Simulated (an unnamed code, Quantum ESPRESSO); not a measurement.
# AgBr (F-43m): faulty phonon inputs, part 2 of 2

Wanted: the program's answer to mistakes in the inputs for AgBr (F-43m).

Quantum ESPRESSO 7.5; DFT LDA, scalar-relativistic, plane waves, GBRV ultrasoft pseudopotentials.

So far. Step 3 (Linear response at Γ): The acoustic modes at Γ come out as far as 5.6 cm⁻¹ from zero, where they should vanish, a small numerical error; the Born charges miss their sum rule by 0.048 e, which is fair.

## 4. Zone-centre response: a threshold far too loose

A fault is put into the input on purpose.

It starts from a fresh copy of the ground state of step 2.

ph.in

```
phonons
&INPUTPH
  prefix = 'x'
  outdir = './tmp'
  fildyn = 'b.dyn'
  tr2_ph = 1.0d-04
  epsil  = .true.
/
0.000000000000 0.000000000000 0.000000000000
```

On the command line:

```console
> OMP_NUM_THREADS=1 mpirun -n 4 ph.x -nk 4 -in ph.in > ph.out
```

Output:

```text
[banners, grids, parts of the stress and lines that vanish by symmetry left out]
[banner, memory and clock lines left out]
Program PHONON v.7.5

     ./tmp/x.save/

     IMPORTANT: XC functional enforced from input :
     Exchange-correlation= PZ
                           (   1   1   0   0   0   0   0)
     Any further DFT definition will be discarded
     Please, verify this is what you really want

     G-vector sticks info

     Check: negative core charge=   -0.000001
     Reading collected, re-writing distributed wavefunctions in ./tmp/

     Number and degeneracy of irreps per q-point
       N         xq(1)         xq(2)         xq(3)   N irreps
       1   0.000000000   0.000000000   0.000000000       2
        3   3

     Calculation of q =    0.0000000   0.0000000   0.0000000

     phonons

     bravais-lattice index     =            2
     lattice parameter (alat)  =      11.3629  a.u.
     unit-cell volume          =     366.7790 (a.u.)^3
     number of atoms/cell      =            2
     number of atomic types    =            2
     kinetic-energy cut-off    =      40.0000  Ry
     charge density cut-off    =     240.0000  Ry
     convergence threshold     =      1.0E-04
     beta                      =       0.7000
     number of iterations used =            4
     Exchange-correlation= PZ
                           (   1   1   0   0   0   0   0)

     celldm(1)=   11.36287  celldm(2)=    0.00000  celldm(3)=    0.00000
     celldm(4)=    0.00000  celldm(5)=    0.00000  celldm(6)=    0.00000

     crystal axes: (cart. coord. in units of alat)
               a(1) = ( -0.5000  0.0000  0.5000 )
               a(2) = (  0.0000  0.5000  0.5000 )
               a(3) = ( -0.5000  0.5000  0.0000 )

     reciprocal axes: (cart. coord. in units 2 pi/alat)
               b(1) = ( -1.0000 -1.0000  1.0000 )
               b(2) = (  1.0000  1.0000  1.0000 )
               b(3) = ( -1.0000  1.0000 -1.0000 )

     Atoms inside the unit cell:

     Cartesian axes

     site n.  atom      mass           positions (alat units)
        1  Ag    107.8682   tau(    1) = (    0.00000    0.00000    0.00000  )
        2  Br     79.9040   tau(    2) = (   -0.75000    0.75000    0.75000  )

     Computing dynamical matrix for
                    q = (   0.0000000   0.0000000   0.0000000 )

     25 Sym.Ops. (with q -> -q+G )

     G cutoff =  784.9244  (  23049 G-vectors)     FFT grid: ( 40, 40, 40)
     G cutoff =  523.2829  (  12507 G-vectors)  smooth grid: ( 36, 36, 36)
     number of k points=    16
                       cart. coord. in units 2pi/alat
        k(    1) = (   0.0000000   0.0000000   0.0000000), wk =   0.0092593
        k(    2) = (  -0.1666667   0.1666667  -0.1666667), wk =   0.0740741
        k(    3) = (  -0.3333333   0.3333333  -0.3333333), wk =   0.0740741
        [... further k-points left out ...]

     PseudoPot. # 1 for Ag read from file:
     ./pseudo/Ag.upf
     Pseudo is Ultrasoft + core correction, Zval = 19.0
     Using radial grid of  887 points,  6 beta functions with:
                l(1) =   0
                l(2) =   0
                l(3) =   1
                l(4) =   1
                l(5) =   2
                l(6) =   2
     Q(r) pseudized with  6 coefficients,  rinner =    1.300   1.300   1.300
                                                       1.300   1.300

     PseudoPot. # 2 for Br read from file:
     ./pseudo/Br.upf
     Pseudo is Ultrasoft + core correction, Zval =  7.0
     Using radial grid of  879 points,  6 beta functions with:
                l(1) =   0
                l(2) =   0
                l(3) =   1
                l(4) =   1
                l(5) =   2
                l(6) =   2
     Q(r) pseudized with  8 coefficients,  rinner =    1.100   1.100   1.100
                                                       1.100   1.100

     Mode symmetry, T_d (-43m)  point group:

     Electric field:
     Dielectric constant
     Born effective charges as d Force / d E

     Atomic displacements:
     There are    2 irreducible representations

     Representation     1      3 modes -  To be done

     Representation     2      3 modes -  To be done

     Alpha used in Ewald sum =   2.3000

     Electric Fields Calculation

      iter #   1   av.it.:   8.6
      thresh= 1.000E-02 alpha_mix =  0.700 |ddv_scf|^2 =  7.864E-08

     End of electric fields calculation

          Dielectric constant in cartesian axis

          (       7.857472973       0.000000000       0.000000000 )
          (       0.000000000       7.857472973      -0.000000000 )
          (       0.000000000      -0.000000000       7.857472973 )

          Effective charges (d Force / dE) in cartesian axis without acoustic sum rule applied (asr)

           atom    1  Ag    Mean Z*:       -5.05793
      Ex  (       -5.05793       -0.00000        0.00000 )
      Ey  (       -0.00000       -5.05793       -0.00000 )
      Ez  (        0.00000       -0.00000       -5.05793 )
           atom    2  Br    Mean Z*:       -5.28152
      Ex  (       -5.28152       -0.00000       -0.00000 )
      Ey  (        0.00000       -5.28152        0.00000 )
      Ez  (       -0.00000       -0.00000       -5.28152 )

          Effective charges Sum: Mean:      -10.33946
            -10.33946       -0.00000       -0.00000
             -0.00000      -10.33946       -0.00000
             -0.00000       -0.00000      -10.33946

          Effective charges (d Force / dE) in cartesian axis with asr applied:
           atom    1  Ag    Mean Z*:        0.11179
      E*x (        0.11179       -0.00000        0.00000 )
      E*y (       -0.00000        0.11179       -0.00000 )
      E*z (        0.00000       -0.00000        0.11179 )
           atom    2  Br    Mean Z*:       -0.11179
      E*x (       -0.11179        0.00000       -0.00000 )
      E*y (        0.00000       -0.11179        0.00000 )
      E*z (       -0.00000        0.00000       -0.11179 )

     Representation #   1 modes #   1   2   3

     Self-consistent Calculation

      iter #   1   av.it.:   8.0
      thresh= 1.000E-02 alpha_mix =  0.700 |ddv_scf|^2 =  1.615E-07

     End of self-consistent calculation

     Convergence has been achieved

     Representation #   2 modes #   4   5   6

     Self-consistent Calculation

      iter #   1   av.it.:  11.3
      thresh= 1.000E-02 alpha_mix =  0.700 |ddv_scf|^2 =  6.426E-06

     End of self-consistent calculation

     Convergence has been achieved

     Number of q in the star =    1
     List of q in the star:
          1   0.000000000   0.000000000   0.000000000

          Dielectric constant in cartesian axis

          (       7.857472973       0.000000000       0.000000000 )
          (       0.000000000       7.857472973      -0.000000000 )
          (       0.000000000      -0.000000000       7.857472973 )

          Effective charges (d Force / dE) in cartesian axis without acoustic sum rule applied (asr)

           atom    1  Ag    Mean Z*:       -5.05793
      Ex  (       -5.05793       -0.00000        0.00000 )
      Ey  (       -0.00000       -5.05793       -0.00000 )
      Ez  (        0.00000       -0.00000       -5.05793 )
           atom    2  Br    Mean Z*:       -5.28152
      Ex  (       -5.28152       -0.00000       -0.00000 )
      Ey  (        0.00000       -5.28152        0.00000 )
      Ez  (       -0.00000       -0.00000       -5.28152 )

          Effective charges Sum: Mean:      -10.33946
            -10.33946       -0.00000       -0.00000
             -0.00000      -10.33946       -0.00000
             -0.00000       -0.00000      -10.33946

          Effective charges (d Force / dE) in cartesian axis with asr applied:
           atom    1  Ag    Mean Z*:        0.11179
      E*x (        0.11179       -0.00000        0.00000 )
      E*y (       -0.00000        0.11179       -0.00000 )
      E*z (        0.00000       -0.00000        0.11179 )
           atom    2  Br    Mean Z*:       -0.11179
      E*x (       -0.11179        0.00000       -0.00000 )
      E*y (        0.00000       -0.11179        0.00000 )
      E*z (       -0.00000        0.00000       -0.11179 )

     Diagonalizing the dynamical matrix

     q = (    0.000000000   0.000000000   0.000000000 )

 **************************************************************************
     freq (    1) =    -155.843280 [THz] =   -5198.372266 [cm-1]
     freq (    2) =    -155.843280 [THz] =   -5198.372266 [cm-1]
     freq (    3) =    -155.843280 [THz] =   -5198.372266 [cm-1]
     freq (    4) =     -27.134310 [THz] =    -905.103143 [cm-1]
     freq (    5) =     -27.134310 [THz] =    -905.103143 [cm-1]
     freq (    6) =     -27.134310 [THz] =    -905.103143 [cm-1]
 **************************************************************************

     Mode symmetry, T_d (-43m)  point group:

     freq (   1-   3) =      -5198.4  [cm-1]   --> T_2  G_15 P_4   I+R
     freq (   4-   6) =       -905.1  [cm-1]   --> T_2  G_15 P_4   I+R
```

The program raised no error, yet the settings are not those of a careful run.

The fault: a threshold far too loose; the modes run from -5198 to -905 cm⁻¹, where the sound run has -6 to 133 cm⁻¹.

The self-consistent response stops after a few iterations; the threshold belongs many orders lower.

## 5. Self-consistent run for the response: a ground state far from converged

A fault is put into the input on purpose.

scf.in

```
&CONTROL
  calculation = 'scf'
  prefix      = 'x'
  outdir      = './tmp'
  pseudo_dir  = './pseudo'
  tprnfor     = .true.
  tstress     = .true.
/
&SYSTEM
  ibrav       = 2
  celldm(1)   = 11.3628731
  nat         = 2
  ntyp        = 2
  ecutwfc     = 40.0
  ecutrho     = 240.0
  occupations = 'fixed'
  nbnd        = 15
/
&ELECTRONS
  conv_thr         = 0.001
  mixing_beta      = 0.7
  electron_maxstep = 60
/
ATOMIC_SPECIES
 Ag    107.8682  Ag.upf
 Br     79.9040  Br.upf
ATOMIC_POSITIONS crystal
 Ag     0.000000000   0.000000000   0.000000000
 Br     0.750000000   0.750000000   0.750000000
K_POINTS automatic
 6 6 6 0 0 0
```

On the command line:

```console
> OMP_NUM_THREADS=1 mpirun -n 4 pw.x -nk 4 -in scf.in > scf.out
```

Output:

```text
[banners, grids, parts of the stress and lines that vanish by symmetry left out]
[banner, memory and clock lines left out]
Program PWSCF v.7.5

[...]
kinetic-energy cutoff     =      40.0000  Ry
     charge density cutoff     =     240.0000  Ry
     scf convergence threshold =      1.0E-03
[...]
Exchange-correlation=  SLA  PZ   NOGX NOGC
                           (   1   1   0   0   0   0   0)
[...]
24 Sym. Ops. (no inversion) found
[...]
number of k points=    16
[...]
End of self-consistent calculation
[...]
highest occupied, lowest unoccupied level (ev):     6.1300    6.8342
!    total energy              =    -342.29506899 Ry
[...]
convergence has been achieved in   4 iterations
[...]
atom    1 type  1   force =    -0.00000000   -0.00000000    0.00000000
     atom    2 type  2   force =     0.00000000    0.00000000   -0.00000000
     Total force =     0.000000     Total SCF correction =     0.000000
[...]
total   stress  (Ry/bohr**3)                   (kbar)     P=      153.13
[...]
XML data file, charge density, pseudopotentials, collected wavefunctions
```

The program raised no error, yet the settings are not those of a careful run.

The fault: a ground state far from converged; the pressure is 15.31 GPa against -0.063 GPa in the sound run.

Errors of the wavefunctions pass into the response; the ground state has to be converged as tightly as in the sound run.

## 6. Zone-centre response: a ground state far from converged

The response is run on the faulty ground state of the step before.

It starts from a fresh copy of the ground state of step 5.

ph.in

```
phonons
&INPUTPH
  prefix   = 'x'
  outdir   = './tmp'
  fildyn   = 'b.dyn'
  tr2_ph   = 1.0d-18
  epsil    = .true.
  niter_ph = 50
/
0.000000000000 0.000000000000 0.000000000000
```

On the command line:

```console
> OMP_NUM_THREADS=1 mpirun -n 4 ph.x -nk 4 -in ph.in > ph.out
```

Output:

```text
[banners, grids, parts of the stress and lines that vanish by symmetry left out]
[banner, memory and clock lines left out]
Program PHONON v.7.5

[...]
Exchange-correlation= PZ
                           (   1   1   0   0   0   0   0)
[...]
kinetic-energy cut-off    =      40.0000  Ry
     charge density cut-off    =     240.0000  Ry
     convergence threshold     =      1.0E-18
[...]
Exchange-correlation= PZ
                           (   1   1   0   0   0   0   0)
[...]
q = (   0.0000000   0.0000000   0.0000000 )
     25 Sym.Ops. (with q -> -q+G )
     G cutoff =  784.9244  (  23049 G-vectors)     FFT grid: ( 40, 40, 40)
     G cutoff =  523.2829  (  12507 G-vectors)  smooth grid: ( 36, 36, 36)
     number of k points=    16
[...]
Mode symmetry, T_d (-43m)  point group:
[...]
Dielectric constant
[...]
End of electric fields calculation
          Dielectric constant in cartesian axis
[...]
Ey  (        0.00000        1.60464       -0.00000 )
      Ez  (        0.00000       -0.00000        1.60464 )
           atom    2  Br    Mean Z*:       -1.34616
      Ex  (       -1.34616        0.00000        0.00000 )
      Ey  (        0.00000       -1.34616       -0.00000 )
      Ez  (        0.00000       -0.00000       -1.34616 )
          Effective charges Sum: Mean:        0.25848
[...]
Effective charges (d Force / dE) in cartesian axis with asr applied:
           atom    1  Ag    Mean Z*:        1.47540
[...]
atom    2  Br    Mean Z*:       -1.47540
[...]
q = (    0.000000000   0.000000000   0.000000000 )
[...]
freq (    1) =       2.505291 [THz] =      83.567508 [cm-1]
     freq (    2) =       2.505291 [THz] =      83.567508 [cm-1]
     freq (    3) =       2.505291 [THz] =      83.567508 [cm-1]
     freq (    4) =      11.929404 [THz] =     397.922082 [cm-1]
     freq (    5) =      11.929404 [THz] =     397.922082 [cm-1]
     freq (    6) =      11.929404 [THz] =     397.922082 [cm-1]
[...]
Mode symmetry, T_d (-43m)  point group:
     freq (   1-   3) =         83.6  [cm-1]   --> T_2  G_15 P_4   I+R
     freq (   4-   6) =        397.9  [cm-1]   --> T_2  G_15 P_4   I+R
```

The program raised no error, yet the settings are not those of a careful run.

The fault: a ground state far from converged; the modes run from 84 to 398 cm⁻¹, where the sound run has -6 to 133 cm⁻¹.

Errors of the wavefunctions pass into the response; the ground state has to be converged as tightly as in the sound run.

## 7. Results

- A threshold far too loose (ph.x): ran to the end; the modes run from -5198 to -905 cm⁻¹, where the sound run has -6 to 133 cm⁻¹
- A ground state far from converged (pw.x): ran to the end; the pressure is 15.31 GPa against -0.063 GPa in the sound run
- A ground state far from converged (ph.x): ran to the end; the modes run from 84 to 398 cm⁻¹, where the sound run has -6 to 133 cm⁻¹

**Reading.** It runs on without an error for a threshold far too loose and a ground state far from converged; there the results, not the exit status, have to be read.

[Host names and launcher messages were left out of these logs when they were recorded.]

[Logs are printed without paths, hosts, clocks, repeated set-up lines and the standing remarks that a program may print on its own settings, such as how far it seeks lower states.]

[Hosts, paths, dates, database ids (printed as entryN), source tags and the programs' standing remarks are cut or masked in the printed files.]
